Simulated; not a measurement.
# GaCuSe2 (I-42d): G0W0 on DFT+U starts, part 2 of 2

How do the start's gap and the G0W0 gap of GaCuSe2 (I-42d) follow the U on Ga d?

G0W0 on a series of starts, plane waves, PAW. Known limits of the many-body steps: not at the basis limit; mesh may overstate the screening; d shell near the gap, gap tends to lie low; no spin-orbit coupling; coarse k mesh.

So far. Step 2 (Start PBE): The gap on the mesh goes from 0.23 eV to 0.69 eV, a correction of +0.46 eV. Between the two edge states, bare exchange in place of the xc potential would open the gap by 8.64 eV, and correlation takes back 8.18 eV. Step 3 (Start PBE+U(Ga-d,1)): Against the run with 4×4×4 mesh, 726 empty bands, screening to 150 eV, PAW set soft_1 files on PBE, the gap moves by +0.001 eV.

In doubt: one-shot GW on d or f shells is unsure, so the values of those runs are not to be relied on.

### 4. Start PBE+U(Ga-d,3)

Level of this step: G0W0 on PBE+U, plane waves, PAW; PAW set soft_1.

Input file input.yaml:

```yaml
crystal:
  lattice:
    - [-2.80955, 2.80955, 5.513]
    - [2.80955, -2.80955, 5.513]
    - [2.80955, 2.80955, -5.513]
  atoms:
    - { symbol: Ga, position: [0.5, 0.5, 0.0] }
    - { symbol: Ga, position: [0.25, 0.75, 0.5] }
    - { symbol: Cu, position: [0.0, 0.0, 0.0] }
    - { symbol: Cu, position: [0.75, 0.25, 0.5] }
    - { symbol: Se, position: [0.375, 0.37562, 0.50062] }
    - { symbol: Se, position: [0.62438, 0.125, 0.99938] }
    - { symbol: Se, position: [0.875, 0.87438, 0.49938] }
    - { symbol: Se, position: [0.12562, 0.625, 0.00062] }
kpoints:
  mp_grid: { grid: [4, 4, 4] }
hamiltonian:
  xc: pbe
  hubbard:
    projectors: ortho-atomic
    sites: [{ species: Ga, l: d, u_eff: 3.0 }]
  pseudopotentials: { kind: paw, paw: { folder: soft_1 } }
scf:
  occupations: { method: fixed }
gw:
  n_empty_bands: 726
  ecut_chi: 150.0
  qp_bands: [v2, c2]
  qp_kpoints: band_edges
  screening: { model: contour_deformation }
```

Run with:

```console
$ dft run input.yaml --threads 2 --pin off --max-ram 92160MiB --backend cuda --events-out ev --progress --plain --runs-dir out --devices 1 --max-vram 13GiB
```

Numbers of over 12 decimals in the logs are rounded to 6 here.

The program printed:

```text
GPUs: using 1 of 1 available (devices: 1).
[...]
GPU FFT provider: cuFFT
GPU libraries: cuBLAS 13.8.2, cuFFT 12.4.0, cuSOLVER 12.3.4
Crystal: 8 atoms, lattice volume = 174.069 Å³
Basis set: ecut = 420 eV, 3451 PW (Γ)
Bands: 77, of which v1, the nominal top of the filled ones, is band 64 counted from 1 (63 counted from 0)
Symmetry: 8 space group operations
[...]
k-points: 13 of 64 (time reversal used)
[...]
1    66     10.7672   -11.7385    -3.5812   -15.4181  0.7128    10.8667    10.8656  root
[...]
12    63      7.6308   -35.1910     6.2368   -28.6291  0.6334     7.2871     7.3057  root
    12    64      7.6308   -35.1910     6.2368   -28.6291  0.6334     7.2871     7.3057  root
    12    65     10.4173   -13.6442    -3.1727   -16.9335  0.7095    10.5353    10.5338  root
    12    66     10.4173   -13.6442    -3.1727   -16.9335  0.7095    10.5353    10.5338  root
[key lines of the parts left out:]
SCF converged after 11 iterations
Free energy (F): -42696.480587 eV
Fermi energy:    8.538421 eV
```

The job ended after 1.7 min (1 × NVIDIA H100 80GB HBM3 (shared by 6 runs) with 2 threads of AMD EPYC 7R13 (Zen 3), shared host; peak memory 3.4 GiB; 2.5 min of CPU time).

Numbers from this step:

```
bands summed                                 : 790
RPA ε∞ on this mesh (eigenvalues)            : 44.51, 44.51, 130.4
plane waves in the screening matrix          : 727
G0W0 gap on the mesh                         : 0.6981 eV
k of the valence top                         : 0, 0, 0
k of the conduction bottom                   : 0, 0, 0
starting gap on the mesh                     : 0.2351 eV
least direct G0W0 gap on the computed points : 0.6981 eV
```

Against the run with 4×4×4 mesh, 726 empty bands, screening to 150 eV, PAW set soft_1 files on PBE+U(Ga-d,1), the gap moves by +0.003 eV.

### 5. Start PBE+U(Ga-d,5)

Edit input.yaml of step 4 so:

```diff
@@ -20,3 +20,3 @@
     projectors: ortho-atomic
-    sites: [{ species: Ga, l: d, u_eff: 3.0 }]
+    sites: [{ species: Ga, l: d, u_eff: 5.0 }]
   pseudopotentials: { kind: paw, paw: { folder: soft_1 } }
```

The program printed:

```text
GPUs: using 1 of 1 available (devices: 1).
[...]
GPU FFT provider: cuFFT
GPU libraries: cuBLAS 13.8.2, cuFFT 12.4.0, cuSOLVER 12.3.4
Crystal: 8 atoms, lattice volume = 174.069 Å³
Basis set: ecut = 420 eV, 3451 PW (Γ)
Bands: 77, of which v1, the nominal top of the filled ones, is band 64 counted from 1 (63 counted from 0)
Symmetry: 8 space group operations
[...]
k-points: 13 of 64 (time reversal used)
[...]
1    66     10.7677   -11.7311    -3.5807   -15.4114  0.7129    10.8684    10.8673  root
[...]
12    63      7.6306   -35.1923     6.2371   -28.6299  0.6333     7.2868     7.3053  root
    12    64      7.6306   -35.1923     6.2371   -28.6299  0.6333     7.2868     7.3053  root
    12    65     10.4178   -13.6345    -3.1730   -16.9255  0.7096    10.5374    10.5358  root
    12    66     10.4178   -13.6345    -3.1730   -16.9255  0.7096    10.5374    10.5358  root
[key lines of the parts left out:]
SCF converged after 11 iterations
Free energy (F): -42696.470678 eV
Fermi energy:    8.537175 eV
```

The job ended after 93 s (1 × NVIDIA H100 80GB HBM3 (shared by 6 runs) with 2 threads; peak memory 3.4 GiB; 2.3 min of CPU time).

This step gave:

```
bands summed                                 : 790
RPA ε∞ on this mesh (eigenvalues)            : 43.84, 43.84, 127.3
plane waves in the screening matrix          : 727
G0W0 gap on the mesh                         : 0.7008 eV
k of the valence top                         : 0, 0, 0
k of the conduction bottom                   : 0, 0, 0
starting gap on the mesh                     : 0.2372 eV
least direct G0W0 gap on the computed points : 0.7008 eV
```

Against the run with 4×4×4 mesh, 726 empty bands, screening to 150 eV, PAW set soft_1 files on PBE+U(Ga-d,3), the gap moves by +0.003 eV.

### 6. The series

All with 4×4×4 mesh, 726 empty bands, screening to 150 eV, PAW set soft_1 files. Times are wall times on 1 × NVIDIA H100 80GB HBM3 (shared by 6 runs) with 2 threads of AMD EPYC 7R13 (Zen 3), shared host, good to a factor of about two.

```
U on Ga d (eV)  starting gap (eV)  G0W0 gap (eV)  shift (eV)  mean RPA ε∞     time
             0               0.23           0.69       +0.46        75.82  1.8 min
             1               0.23           0.70       +0.46        74.87  2.4 min
             3               0.24           0.70       +0.46        73.15  1.7 min
             5               0.24           0.70       +0.46        71.67     93 s
```

### 7. Results

```
PBE           : start 0.23 eV, G0W0 0.69 eV
PBE+U(Ga-d,1) : start 0.23 eV, G0W0 0.70 eV
PBE+U(Ga-d,3) : start 0.24 eV, G0W0 0.70 eV
PBE+U(Ga-d,5) : start 0.24 eV, G0W0 0.70 eV
known limits  : not at the basis limit; mesh may overstate the screening; d shell near the gap, gap tends to lie low; no spin-orbit coupling; coarse k mesh
```

What this shows: From 0 to 5 eV the starting gap changes by +0.01 eV and the G0W0 gap by +0.01 eV, while the mean ε∞ goes from 75.82 to 71.67. The correction stays positive over the whole series, so no start here reproduces itself. Against experiment, by G0W0@PBE: the gap of 0.69 eV lies −1.01 eV from the measured 1.7 eV (transport, 2018); the gap of 0.69 eV lies −1.03 eV from the measured 1.72 eV (transport, 2018). The fundamental gap at the top of the series is 0.70 eV. These are gaps on a coarse mesh. The calculation has static nuclei and no excitons; a measured gap holds zero-point and thermal motion, which mostly lowers it. Bands and cutoff are finite, so the gap is not at the basis limit. The miss can reach some tenths of an eV and take either sign; the mesh is an error of its own. The 4×4×4 mesh is coarse for this cell (its supercell is 27 Å along the shortest edge). The RPA ε∞ on it, from the PBE start, is 45.69 and 136.09; such meshes misread the long-range screening, most where the gap is narrow. The RPA ε∞ on this mesh reaches over 25; with a narrow direct gap a coarse mesh can overstate it, and the correction is then too small. A d shell, filled or nearly so, lies near the gap. One-shot GW converges very slowly in bands there, not always from below, and on a semilocal start the gap tends to come out low; starts rich in exact exchange can overshoot instead. The many-body steps are scalar-relativistic: spin-orbit coupling is not in them.

[Paths, hosts, dates, memory and timing lines, banners, echoed tables and standing remarks are left out of the program output.]

[Logs are printed without paths, hosts, clocks, repeated set-up lines and the standing remarks that a program may print on its own settings, such as how far it seeks lower states.]

[Runs of the session that timed out or met a known fault of the program may be left out.]

[Cells called generated may have been cut or substituted from an entry of the Crystallography Open Database or the Materials Project.]

[Hosts, paths, dates, database ids (printed as entryN), source tags and the programs' standing remarks are cut or masked in the printed files.]
